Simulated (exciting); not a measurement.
NaYS2, space group R-3m, Na K edge of atom 4, with 6 S at 2.91 Å (octahedral, site symmetry -3m); the tensor is averaged over the atoms equivalent by symmetry. Method: exciting, all-electron LAPW+lo, LDA, exchange and screened direct term (singlet BSE), 3×3×3 shifted k points, 36 conduction bands, |G+q| up to 3 bohr⁻¹, full RPA screening with nempty = 65, Lorentzian half width 0.45 eV.

```xyz
4
Lattice="1.9802 1.1433 6.6223 -1.9802 1.1433 6.6223 0.0000 -2.2865 6.6223" Properties=species:S:1:pos:R:3 pbc="T T T"
Y     0.0000    0.0000    9.9335
S     0.0000    0.0000   15.0473
S     0.0000    0.0000    4.8197
Na    0.0000    0.0000    0.0000
```

Energy from the Kohn–Sham onset, core level to the lowest empty state found on the meshes used; scaled to the maximum of the polarisation mean:

```
E (eV)  curve 1  curve 2
  -2.5     0.02     0.02
  -2.0     0.03     0.03
  -1.5     0.03     0.04
  -1.0     0.05     0.05
  -0.5     0.06     0.08
   0.0     0.09     0.13
   0.5     0.15     0.22
   1.0     0.26     0.39
   1.5     0.58     0.67
   2.0     1.17     0.82
   2.5     0.92     1.00
   3.0     0.66     0.82
   3.5     0.63     0.64
   4.0     0.63     0.58
   4.5     0.58     0.55
   5.0     0.61     0.52
   5.5     0.66     0.53
   6.0     0.51     0.46
   6.5     0.49     0.43
   7.0     0.50     0.43
   7.5     0.41     0.42
   8.0     0.36     0.41
   8.5     0.33     0.37
   9.0     0.30     0.36
   9.5     0.27     0.38
  10.0     0.30     0.37
  10.5     0.34     0.37
  11.0     0.32     0.37
  11.5     0.31     0.33
  12.0     0.31     0.28
  12.5     0.28     0.27
  13.0     0.23     0.28
  13.5     0.22     0.32
  14.0     0.24     0.29
  14.5     0.27     0.26
  15.0     0.32     0.25
  15.5     0.38     0.28
  16.0     0.40     0.25
  16.5     0.38     0.24
  17.0     0.30     0.20
  17.5     0.29     0.17
  18.0     0.26     0.18
  18.5     0.24     0.24
```

The curves are the diagonal elements of Im ε for ε ∥ c and ⊥ c. Which is which?

Curve 1: ε ∥ c, maxima 2.1 eV (1.19), 3.8 eV (0.64) and 5.4 eV (0.67); 3 lower ones aren't listed. Curve 2: ε ⊥ c, maxima 2.5 eV (1.00), 5.4 eV (0.54) and 9.6 eV (0.39); 2 lower ones aren't listed. A K edge probes the empty p states along ε, which follow the bonds' lengths and directions.

Measured cost of this study's runs, whether or not they are used above (exciting, LDA, LAPW, NaYS2, 4 atoms, k-mesh 3×3×3), all on 2 MPI ranks of AMD EPYC 9R14 (Zen 4), shared host:

| run | empty bands | runs | wall time |
| --- | --- | --- | --- |
| SCF | – | 2 | 26 s each |
| core-level BSE | 36 | 1 | 16 min |

Each time is that of one step. Some steps read the files of earlier runs, which need not all be listed here.

[Banner, clock and machine lines of the logs are left out without a mark of their own.]

[Logs are printed without paths, hosts, clocks, repeated set-up lines and the standing remarks that a program may print on its own settings, such as how far it seeks lower states.]

[Hosts, paths, dates, database ids (printed as entryN), source tags and the programs' standing remarks are cut or masked in the printed files.]
